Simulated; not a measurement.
## Si (Fd-3m): Te_Si, q = 0

How does the lattice of Si (Fd-3m) respond to Te_Si at charge 0, and which states lie at the filling edge? The model is a cell of 64 host atoms with 1 Si taken out and 1 Te put in.

Calculated with an electronic-structure code; plane-wave PAW DFT, PBE; relaxation and single points of a defect supercell.

## 1. The structure

The cell holds 64 atoms: 63 Si and 1 Te. Its edges and angles: a = 10.940 Å, b = 10.940 Å, c = 10.940 Å, α = 90.0°, β = 90.0°, γ = 90.0°. It derives from Si (space group Fd-3m). Nearest the centre at fractional (0.500, 0.500, 0.500): Te57 at 0.00 Å, Si38 at 2.37 Å, Si61 at 2.37 Å, Si23 at 2.37 Å, Si16 at 2.37 Å, Si44 at 3.87 Å, Si28 at 3.87 Å, Si42 at 3.87 Å.

Structure file:

```xyz
64
Lattice="10.9396 0.0000 0.0000 0.0000 10.9396 0.0000 0.0000 0.0000 10.9396" Properties=species:S:1:pos:R:3 pbc="T T T"
Si    0.0000    0.0000    0.0000
Si    0.0000    2.7349    2.7349
Si    2.7349    0.0000    2.7349
Si    2.7349    2.7349    0.0000
Si    1.3674    1.3674    1.3674
Si    1.3674    4.1023    4.1023
Si    4.1023    1.3674    4.1023
Si    4.1023    4.1023    1.3674
Si    0.0000    0.0000    5.4698
Si    0.0000    2.7349    8.2047
Si    2.7349    0.0000    8.2047
Si    2.7349    2.7349    5.4698
Si    1.3674    1.3674    6.8372
Si    1.3674    4.1023    9.5721
Si    4.1023    1.3674    9.5721
Si    4.1023    4.1023    6.8372
Si    0.0000    5.4698    0.0000
Si    0.0000    8.2047    2.7349
Si    2.7349    5.4698    2.7349
Si    2.7349    8.2047    0.0000
Si    1.3674    6.8372    1.3674
Si    1.3674    9.5721    4.1023
Si    4.1023    6.8372    4.1023
Si    4.1023    9.5721    1.3674
Si    0.0000    5.4698    5.4698
Si    0.0000    8.2047    8.2047
Si    2.7349    5.4698    8.2047
Si    2.7349    8.2047    5.4698
Si    1.3674    6.8372    6.8372
Si    1.3674    9.5721    9.5721
Si    4.1023    6.8372    9.5721
Si    4.1023    9.5721    6.8372
Si    5.4698    0.0000    0.0000
Si    5.4698    2.7349    2.7349
Si    8.2047    0.0000    2.7349
Si    8.2047    2.7349    0.0000
Si    6.8372    1.3674    1.3674
Si    6.8372    4.1023    4.1023
Si    9.5721    1.3674    4.1023
Si    9.5721    4.1023    1.3674
Si    5.4698    0.0000    5.4698
Si    5.4698    2.7349    8.2047
Si    8.2047    0.0000    8.2047
Si    8.2047    2.7349    5.4698
Si    6.8372    1.3674    6.8372
Si    6.8372    4.1023    9.5721
Si    9.5721    1.3674    9.5721
Si    9.5721    4.1023    6.8372
Si    5.4698    5.4698    0.0000
Si    5.4698    8.2047    2.7349
Si    8.2047    5.4698    2.7349
Si    8.2047    8.2047    0.0000
Si    6.8372    6.8372    1.3674
Si    6.8372    9.5721    4.1023
Si    9.5721    6.8372    4.1023
Si    9.5721    9.5721    1.3674
Te    5.4698    5.4698    5.4698
Si    5.4698    8.2047    8.2047
Si    8.2047    5.4698    8.2047
Si    8.2047    8.2047    5.4698
Si    6.8372    6.8372    6.8372
Si    6.8372    9.5721    9.5721
Si    9.5721    6.8372    9.5721
Si    9.5721    9.5721    6.8372
```

The host's dielectric constants go in as inputs: 12.98 for the electrons alone, 12.98 with the ions, from a response run on this crystal (DFPT, PBE) at that run's own cell.

The cell's shortest repeat is 10.9 Å.

The total moment is held at 2 μB.

## 2. Relaxation, PBE

Random displacements of about 0.05 Å break the site symmetry at the start, so that the relaxation can reach a distorted minimum if there is one. Forces are taken at the zone centre alone. The moment is locked at 2 μB to get this spin state; other moments, where tried, are runs of their own.

Contents of q0_M2.relax_smeared/input.yaml:

```yaml
crystal:
  lattice:
    - [5.46978413, 0.0, 0.0]
    - [0.0, 5.46978413, 0.0]
    - [0.0, 0.0, 5.46978413]
  atoms:
    - { symbol: Si, position: [0.0, 0.0, 0.0] }
    - { symbol: Si, position: [0.0, 0.5, 0.5] }
    - { symbol: Si, position: [0.5, 0.0, 0.5] }
    - { symbol: Si, position: [0.5, 0.5, 0.0] }
    - { symbol: Si, position: [0.25, 0.25, 0.25] }
    - { symbol: Si, position: [0.25, 0.75, 0.75] }
    - { symbol: Si, position: [0.75, 0.25, 0.75] }
    - { symbol: Si, position: [0.75, 0.75, 0.25] }
  supercell: [2, 2, 2]
  defects: [{ substitution: { at: 56, symbol: Te } }]
basis:
  ecutwfc: 420
  xc_grid: 2
hamiltonian:
  xc: pbe
kpoints:
  mp_grid: { grid: [1, 1, 1] }
magnetization:
  spin_polarized: true
  initial_magnetization: 2
  spin_locking: { lock_magnetization: hard }
scf:
  occupations: { method: fermi_dirac, width: 0.01 }
  max_iter: 60
output:
  forces: true
  charged_corrections: { epsilon: 12.98, static_epsilon: 12.98 }
relax:
  f_tol: 0.01
  max_steps: 80
  random_displacement: { amplitude: 0.05, seed: 2972 }
checkpoint:
  write: "../q0_M2.relax_smeared.run"
  compress: false
  write_wavefunctions: true
  write_every: 100000
```

Launch:

```sh
$ dft run input.yaml --threads 4 --pin off --max-ram 9420MiB --backend cpu --events-out ev --progress --plain --runs-dir out
```

Numbers of over 12 decimals in the logs are rounded to 6 here.

What it wrote:

```text
[... repeated set-up lines and file paths are left out, and long positions are rounded to six places ...]
Engine: dft, aarch64-unknown-linux-gnu
Pseudopotentials: kind: paw
Pseudopotential: Si, paw, valence charge 4, recommended cutoff 420 eV (normal), Si.paw
Pseudopotential: Te, paw, valence charge 16, recommended cutoff 420 eV (normal), Te.paw
Functional definition: PBE
  parameter kappa = 0.804
  parameter beta = 0.066725
  exchange = pbe_x(kappa = kappa, mu = beta*pi^2/3)
  correlation = pbe_c(beta = beta)
Crystal: 64 atoms, lattice volume = 1309.184 Å³
Basis set: ecut = 420 eV, 25677 PW (Γ), exchange–correlation on 150×150×150 points (8 copies of the dense FFT grid, shifted against one another)
Bands: 199, of which v1, the nominal top of the filled ones, is band 134 counted from 1 (133 counted from 0)
Symmetry: 1 space group operations
k-points: 1
Non-local potential: Si, projectors of the file, l = 0: 2, l = 1: 2, l = 2: 2
Non-local potential: Te, projectors of the file, l = 0: 2, l = 1: 2, l = 2: 2, l = 3: 2
PAW form: soft (Blöchl's): semilocal exchange-correlation on the pseudo side does not see the compensation charge
PAW one-centre angular grid: Si, 110 points (default); XC on 64 Gauss nodes
PAW one-centre angular grid: Te, 590 points (default); XC on 64 Gauss nodes
Initial density: superposition of atomic densities (chi_scale 0.1, normalization cell)
Starting moments: Σ|m| = 2 μB on 64 of 64 sites
Initial wavefunctions: pseudopotential atomic-orbital guess
Functional: x = pbe(κ = 0.804, μ = 0.219515), c = pbe(β = 0.066725)
SCF iter   1: F=—  HF=-47032.074402 eV  |F-HF|=—  |Δ(HF+E_count)|=         —  Δρ=2.39e-2 (↑2.33e-2 ↓2.39e-2)  dr2=3.25e1  dr2_m=7.11e-3  M=2.000 μB ∫|m|=2.001 μB  β_m=0.30  ethr=3.10e-3  ⟨swp⟩=7.0  Hψ=1976  notcnv=0  defer=40
preconditioner: auto → Resta (q_TF=auto, 2.095 Å⁻¹)  ε∞=5.2  [insulator: Δε(μ)=0.050 eV  Ē_g=8.071 eV  σ=0.010 eV  W_gap=0.84  n_scr=202 (ndim 8)  ℏωp=16.5 eV  f_vac=0.000  D(μ)=21.68/eV (n_scr^D=122)  ε∞_Penn≈5.2]
spin=Collinear: Resta preconditioning applied to the charge; magnetization (m = ρ↑ − ρ↓) channel mixes plain (no charge-response kernel on spin).
SCF iter   2: F=—  HF=-47028.632736 eV  |F-HF|=—  |Δ(HF+E_count)|=    3.44e0  Δρ=1.79e-2 (↑1.74e-2 ↓1.79e-2)  dr2=1.71e1  dr2_m=5.65e-3  M=2.000 μB ∫|m|=2.003 μB  β_m=0.65  ethr=3.10e-3  ⟨swp⟩=1.5  Hψ=464  notcnv=0  defer=76
SCF iter   3: F=—  HF=-47024.840988 eV  |F-HF|=—  |Δ(HF+E_count)|=    3.79e0  Δρ=1.75e-3 (↑1.72e-3 ↓1.75e-3)  dr2=2.71e-1  dr2_m=3.74e-4  M=2.000 μB ∫|m|=2.114 μB  β_m=0.70  ethr=3.10e-3  ⟨swp⟩=3.0  Hψ=536  notcnv=0  defer=76
SCF iter   4: F=—  HF=-47024.911138 eV  |F-HF|=—  |Δ(HF+E_count)|=   7.02e-2  Δρ=8.07e-4 (↑8.07e-4 ↓7.44e-4)  dr2=4.06e-2  dr2_m=2.12e-4  M=2.000 μB ∫|m|=2.143 μB  β_m=0.85  ethr=1.01e-4  ⟨swp⟩=3.0  Hψ=744  notcnv=0  defer=110
SCF iter   5: F=—  HF=-47024.952915 eV  |F-HF|=—  |Δ(HF+E_count)|=   4.18e-2  Δρ=1.99e-4 (↑1.99e-4 ↓1.89e-4)  dr2=4.85e-3  dr2_m=9.39e-6  M=2.000 μB ∫|m|=2.146 μB  β_m=0.90  ethr=1.51e-5  ⟨swp⟩=3.5  Hψ=585  notcnv=0  defer=110
SCF iter   6: F=—  HF=-47024.956550 eV  |F-HF|=—  |Δ(HF+E_count)|=   3.64e-3  Δρ=7.70e-5 (↑7.70e-5 ↓4.98e-5)  dr2=9.51e-4  dr2_m=8.83e-6  M=2.000 μB ∫|m|=2.151 μB  β_m=0.87  ethr=1.81e-6  ⟨swp⟩=2.0  Hψ=564  notcnv=0  defer=110
SCF iter   7: F=—  HF=-47024.956017 eV  |F-HF|=—  |Δ(HF+E_count)|=   5.33e-4  Δρ=2.50e-5 (↑2.50e-5 ↓1.71e-5)  dr2=4.64e-5  dr2_m=1.06e-6  M=2.000 μB ∫|m|=2.151 μB  β_m=0.90  ethr=3.55e-7  ⟨swp⟩=2.5  Hψ=548  notcnv=0  defer=110
SCF iter   8: F=—  HF=-47024.956050 eV  |F-HF|=—  |Δ(HF+E_count)|=   3.28e-5  Δρ=1.59e-5 (↑1.59e-5 ↓5.50e-6)  dr2=1.29e-5  dr2_m=6.91e-7  M=2.000 μB ∫|m|=2.151 μB  β_m=0.95  ethr=1.73e-8  ⟨swp⟩=2.0  Hψ=547  notcnv=0  defer=110
SCF iter   9: F=—  HF=-47024.956057 eV  |F-HF|=—  |Δ(HF+E_count)|=   6.68e-6  Δρ=9.53e-6 (↑9.53e-6 ↓3.34e-6)  dr2=5.28e-6  dr2_m=2.40e-7  M=2.000 μB ∫|m|=2.151 μB  β_m=0.97  ethr=4.80e-9  ⟨swp⟩=2.0  Hψ=557  notcnv=0  defer=110
SCF iter  10: F=—  HF=-47024.956059 eV  |F-HF|=—  |Δ(HF+E_count)|=   2.47e-6  Δρ=4.29e-6 (↑4.29e-6 ↓1.94e-6)  dr2=1.53e-6  dr2_m=4.25e-8  M=2.000 μB ∫|m|=2.152 μB  β_m=0.99  ethr=9.33e-10  ⟨swp⟩=5.0  Hψ=1306  notcnv=0
SCF iter  11: F=-47024.956060 eV  HF=-47024.956060 eV  |F-HF|=6.37e-8  |Δ(HF+E_count)|=   5.71e-7  Δρ=1.68e-6 (↑1.68e-6 ↓9.72e-7)  dr2=2.34e-7  dr2_m=6.01e-9  M=2.000 μB ∫|m|=2.152 μB  ethr=5.70e-10  ⟨swp⟩=4.5  Hψ=1199  notcnv=0
SCF 1 converged in 11 iterations: F = -47024.956060 eV  dr2 = 2.34e-7
  greatest PAW one-centre occupation: 0.998 electrons in one spin orbital (limit 2), on the Te atom at site 56 (counted from 0), in its partial waves of l = 2
relax step   1: F+E_penalty+E_count = -47024.95605955 eV  Δ(F+E_penalty+E_count) = +0.000e0 eV  max|allowed force component| = 2.694e0 eV/Å  Δτ_max = 0.0000 Å  (11 SCF iters, dr2 threshold 2.50e-6 eV, accepted)
[... the SCF cycles and remarks between the steps are left out from here to the last step ...]
relax step   2: F+E_penalty+E_count = -47027.41658764 eV  Δ(F+E_penalty+E_count) = -2.461e0 eV  max|allowed force component| = 8.183e-1 eV/Å  Δτ_max = 0.1949 Å  (6 SCF iters, dr2 threshold 1.00e-4 eV, accepted)
relax step   3: F+E_penalty+E_count = -47027.75016553 eV  Δ(F+E_penalty+E_count) = -3.336e-1 eV  max|allowed force component| = 3.537e-1 eV/Å  Δτ_max = 0.1834 Å  (6 SCF iters, dr2 threshold 4.19e-5 eV, accepted)
relax step   4: F+E_penalty+E_count = -47027.78554435 eV  Δ(F+E_penalty+E_count) = -3.538e-2 eV  max|allowed force component| = 9.786e-2 eV/Å  Δτ_max = 0.1213 Å  (7 SCF iters, dr2 threshold 1.15e-5 eV, accepted)
relax step   5: F+E_penalty+E_count = -47027.75660369 eV  Δ(F+E_penalty+E_count) = +2.894e-2 eV  max|allowed force component| = 4.518e-1 eV/Å  Δτ_max = 0.1371 Å  (8 SCF iters, dr2 threshold 7.33e-7 eV, rejected (line search))
relax step   6: F+E_penalty+E_count = -47027.79031297 eV  Δ(F+E_penalty+E_count) = -4.769e-3 eV  max|allowed force component| = 5.708e-2 eV/Å  Δτ_max = 0.0242 Å  (9 SCF iters, accepted)
relax step   7: F+E_penalty+E_count = -47027.77552017 eV  Δ(F+E_penalty+E_count) = +1.479e-2 eV  max|allowed force component| = 2.948e-1 eV/Å  Δτ_max = 0.0776 Å  (8 SCF iters, dr2 threshold 2.49e-7 eV, rejected (line search))
relax step   8: F+E_penalty+E_count = -47027.79410673 eV  Δ(F+E_penalty+E_count) = -3.794e-3 eV  max|allowed force component| = 9.375e-2 eV/Å  Δτ_max = 0.0160 Å  (8 SCF iters, accepted)
relax step   9: F+E_penalty+E_count = -47027.78790809 eV  Δ(F+E_penalty+E_count) = +6.199e-3 eV  max|allowed force component| = 1.910e-1 eV/Å  Δτ_max = 0.0487 Å  (6 SCF iters, dr2 threshold 2.99e-6 eV, rejected (line search))
relax step  10: F+E_penalty+E_count = -47027.79714590 eV  Δ(F+E_penalty+E_count) = -3.039e-3 eV  max|allowed force component| = 6.402e-2 eV/Å  Δτ_max = 0.0159 Å  (7 SCF iters, accepted)
relax step  11: F+E_penalty+E_count = -47027.79790825 eV  Δ(F+E_penalty+E_count) = -7.624e-4 eV  max|allowed force component| = 3.571e-2 eV/Å  Δτ_max = 0.0128 Å  (5 SCF iters, dr2 threshold 1.91e-6 eV, accepted)
relax step  12: F+E_penalty+E_count = -47027.79826117 eV  Δ(F+E_penalty+E_count) = -3.529e-4 eV  max|allowed force component| = 1.158e-2 eV/Å  Δτ_max = 0.0046 Å  (5 SCF iters, dr2 threshold 3.97e-7 eV, accepted)
SCF iter   1: F=—  HF=-47027.799029 eV  |F-HF|=—  |Δ(HF+E_count)|=         —  Δρ=4.29e-5 (↑4.11e-5 ↓4.29e-5)  dr2=7.39e-5  dr2_m=5.69e-7  M=2.000 μB ∫|m|=2.180 μB  β_m=0.30  ethr=2.72e-7  ⟨swp⟩=4.5  Hψ=928  notcnv=0  defer=110
SCF iter   2: F=—  HF=-47027.798365 eV  |F-HF|=—  |Δ(HF+E_count)|=   6.64e-4  Δρ=3.16e-5 (↑3.02e-5 ↓3.16e-5)  dr2=3.69e-5  dr2_m=3.40e-7  M=2.000 μB ∫|m|=2.180 μB  β_m=0.65  ethr=2.76e-8  ⟨swp⟩=1.0  Hψ=458  notcnv=0  defer=110
SCF iter   3: F=—  HF=-47027.798363 eV  |F-HF|=—  |Δ(HF+E_count)|=   1.56e-6  Δρ=3.43e-6 (↑3.37e-6 ↓3.43e-6)  dr2=4.98e-7  dr2_m=1.82e-8  M=2.000 μB ∫|m|=2.180 μB  β_m=0.75  ethr=1.38e-8  ⟨swp⟩=2.0  Hψ=512  notcnv=0  defer=110
iter 4 did not close the SCF: its close was put off for a magnetic moment that had not settled (scf_convergence_deferred on its scf_iter line)
SCF iter   4: F=-47027.798363 eV  HF=-47027.798363 eV  |F-HF|=1.95e-8  |Δ(HF+E_count)|=   1.60e-7  Δρ=9.33e-7 (↑9.33e-7 ↓8.16e-7)  dr2=4.09e-8  dr2_m=2.84e-9  M=2.000 μB ∫|m|=2.180 μB  β_m=0.86  ethr=3.73e-11  ⟨swp⟩=5.0  Hψ=1207  notcnv=0
iter 5 did not close the SCF: its close was put off for a magnetic moment that had not settled (scf_convergence_deferred on its scf_iter line)
SCF iter   5: F=-47027.798363 eV  HF=-47027.798363 eV  |F-HF|=2.36e-9  |Δ(HF+E_count)|=   3.01e-8  Δρ=3.40e-7 (↑3.40e-7 ↓2.49e-7)  dr2=7.01e-9  dr2_m=3.27e-10  M=2.000 μB ∫|m|=2.180 μB  β_m=0.93  ethr=1.53e-11  ⟨swp⟩=1.0  Hψ=966  notcnv=0
SCF iter   6: F=-47027.798363 eV  HF=-47027.798363 eV  |F-HF|=5.09e-11  |Δ(HF+E_count)|=   4.95e-9  Δρ=9.29e-8 (↑9.29e-8 ↓7.71e-8)  dr2=8.59e-10  dr2_m=1.33e-11  M=2.000 μB ∫|m|=2.180 μB  ethr=2.61e-12  ⟨swp⟩=1.0  Hψ=964  notcnv=0
SCF 13 converged in 6 iterations: F = -47027.798363 eV  dr2 = 8.59e-10
relax step  13: F+E_penalty+E_count = -47027.79836323 eV  Δ(F+E_penalty+E_count) = -1.021e-4 eV  max|allowed force component| = 2.801e-3 eV/Å  Δτ_max = 0.0024 Å  (6 SCF iters, accepted)
NSCF: frozen V_eff on 1 k-points
the band table was solved once a step of the walk had ended and its energy, with any forces and stress, was formed, with the checks that follow a solve (2234 applications of the Hamiltonian). They found nothing against the state; [...]
SCF converged after 6 iterations
Stability checked in part: among states of this total moment the steps that led to this state did not find it unstable. No probe was made; neither looks for a lower state of another moment (fixed_total_moment; see scf.lower_state_search)
Magnetization: 2.0000 μB (135.0000 up, 133.0000 down)
Absolute magnetization: 2.1806 μB (∫|ρ↑−ρ↓|, with the PAW one-centre terms)
Spin contamination: 0.0037 ħ² per cell (⟨S²⟩ above its minimum at these occupations)
Per-site moments (μB) at R_I (Å): [(0.00152015, 0.977986), (0.0040686, 0.973495), (0.00408384, 0.973497), [... 61 left out ...]
Free energy (F): -47027.798363 eV
Harris-Foulkes:  -47027.798363 eV  (|F-HF|=5.09e-11)
Internal energy: -47027.798076 eV  (E = F + TS)
E sigma→0 (E₀):  -47027.798220 eV
Entropy (-TS):   -0.000287 eV (-0.004 meV/atom)
Fermi energy:    6.637179 (↑ 6.822782, ↓ 6.343944) eV
--- Per-component energies (eV) ---
  E_band       = -5.500446
  E_kinetic    = 2733.043987
  E_local      = -3847.901044  (includes V_loc(G=0)·N_el)
  E_nonlocal   = 1318.982350
  E_hartree    = 1687.590533
  E_xc         = -3598.110596
  E_vxc        = -3045.640404  (∫ρ·V_xc dr)
  E_paw        = -36970.578855  (= ΣΔE_a)
  E_vpaw       = -539.166117  (= ΣTr[D̂ρ^β])
  E_aug_tail   = 0.000185  (compensation charges beyond the density's cutoff)
  E_ewald      = -8350.824636
  E_smearing   = -0.000287  (= −TS)
  E_closure    = 0.000000  (closes the sum)
  Σ components = -47027.798363   (vs F -47027.798363, Δ=0.00e0)
--- Forces (eV/Å), atoms counted from 1 ---
  atom   1  Si     0.00045100    -0.00099024    -0.00017329
  atom   2  Si     0.00004887    -0.00003706     0.00037111
  [... 9 atoms left out ...]
  atom  12  Si     0.00133700    -0.00004396     0.00017706
  [... 3 atoms left out ...]
  atom  16  Si     0.00035793    -0.00036680    -0.00072971
  [... 6 atoms left out ...]
  atom  23  Si    -0.00087284     0.00280112     0.00007691
  [... 4 atoms left out ...]
  atom  28  Si     0.00073308    -0.00085823    -0.00106171
  [... 9 atoms left out ...]
  atom  38  Si     0.00037503     0.00069741     0.00254247
  [... 5 atoms left out ...]
  atom  44  Si    -0.00005589     0.00030206    -0.00078291
  [... 6 atoms left out ...]
  atom  51  Si     0.00122146     0.00057486    -0.00056472
  [... 5 atoms left out ...]
  atom  57  Te    -0.00111251    -0.00189117    -0.00019045
  atom  58  Si    -0.00074999    -0.00066832     0.00038869
  [... 2 atoms left out ...]
  atom  61  Si     0.00090422    -0.00012753    -0.00125260
  [... 3 atoms left out ...]
  max |Σ_I F_I| component: 1.40e-6 eV/Å
--- Band table (eV) ---
  k-point 0 ↑: bands = ["-31.4069", "-31.4069", "-31.3886", "-31.3886", [... 191 left out ...] "10.9114", "10.9115", "10.9123", "10.9125"]
  k-point 0 ↓: bands = ["-31.3938", "-31.3938", "-31.3734", "-31.3734", [... 191 left out ...] "10.9445", "10.9446", "10.9448", "10.9530"]
--- Relaxed structure (13 steps of the walk, 10 accepted, 0 SCFs on fresh bases) ---
  F+E_penalty+E_count = -47027.79836323 eV   max|allowed force component| = 2.801e-3 eV/Å
  atoms:
    - { symbol: Si, position: [-0.000138, -0.000148, 0.000527] }
    - { symbol: Si, position: [-0.001015, 0.250162, 0.250862] }
    [... 9 atoms left out ...]
    - { symbol: Si, position: [0.247289, 0.247268, 0.498212] }
    [... 3 atoms left out ...]
    - { symbol: Si, position: [0.358415, 0.358383, 0.642693] }
    [... 6 atoms left out ...]
    - { symbol: Si, position: [0.358441, 0.641916, 0.359106] }
    [... 4 atoms left out ...]
    - { symbol: Si, position: [0.246888, 0.753976, 0.501912] }
    [... 9 atoms left out ...]
    - { symbol: Si, position: [0.642047, 0.358321, 0.359005] }
    [... 5 atoms left out ...]
    - { symbol: Si, position: [0.754032, 0.246826, 0.501892] }
    [... 6 atoms left out ...]
    - { symbol: Si, position: [0.754018, 0.501205, 0.247527] }
    [... 5 atoms left out ...]
    - { symbol: Te, position: [0.495947, 0.495820, 0.496540] }
    - { symbol: Si, position: [0.497425, 0.753073, 0.753765] }
    [... 2 atoms left out ...]
    - { symbol: Si, position: [0.638924, 0.638906, 0.639630] }
    [... 3 atoms left out ...]
```

It took 2.2 min on 4 threads of Arm Neoverse V2, shared host; peak memory 1.8 GiB; 8.7 min of CPU time.

The steps of the relaxation:

```csv
step,energy less that of the first step (eV),largest force component (eV/Å)
1,0.0000,2.6939
2,-2.4605,0.8183
3,-2.7941,0.3537
4,-2.8295,0.0979
5,-2.8005,0.4518
6,-2.8343,0.0571
7,-2.8195,0.2948
8,-2.8380,0.0938
9,-2.8318,0.1910
10,-2.8411,0.0640
11,-2.8418,0.0357
12,-2.8422,0.0116
13,-2.8423,0.0028
```

Relaxation steps 5, 7, 9 were tried and not accepted.

The atoms that moved most (Å, from the sites as typed, ahead of the random displacement, the mean shift of all atoms taken out):

```csv
atom,dx,dy,dz,length
Si38,0.189,-0.179,-0.179,0.316
Si16,-0.179,-0.178,0.189,0.315
Si23,-0.178,0.188,-0.178,0.315
Si61,0.155,0.155,0.156,0.269
Te57,-0.041,-0.042,-0.042,0.073
Si42,0.016,-0.031,0.047,0.059
Si44,0.047,-0.031,0.016,0.059
Si27,-0.031,0.017,0.047,0.059
```

The largest force component ends at 0.0028 eV/Å, within the tolerance of 0.01 eV/Å. The energy fell by 2.84 eV, counted from the randomly displaced start.

Neighbours of Te57 at the end:

```csv
atom,distance (Å)
Si23,2.660
Si16,2.661
Si38,2.661
Si61,2.711
Si34,3.846
Si12,3.846
Si19,3.846
Si44,3.924
Si51,3.924
Si50,3.924
Si42,3.924
Si28,3.925
Si27,3.925
Si60,3.979
Si59,3.979
Si58,3.980
```

(Continued in part 2 of 2.)

[Logs are printed without paths, hosts, clocks, repeated set-up lines and the standing remarks that a program may print on its own settings, such as how far it seeks lower states.]

[Hosts, paths, dates, database ids (printed as entryN), source tags and the programs' standing remarks are cut or masked in the printed files.]

[A defect's name tells the site on which it was built; relaxed atoms can leave that site.]

[For some hosts the program warned that the k-mesh of the response run may be too coarse for force constants and the static dielectric constant; such warnings are not shown here.]
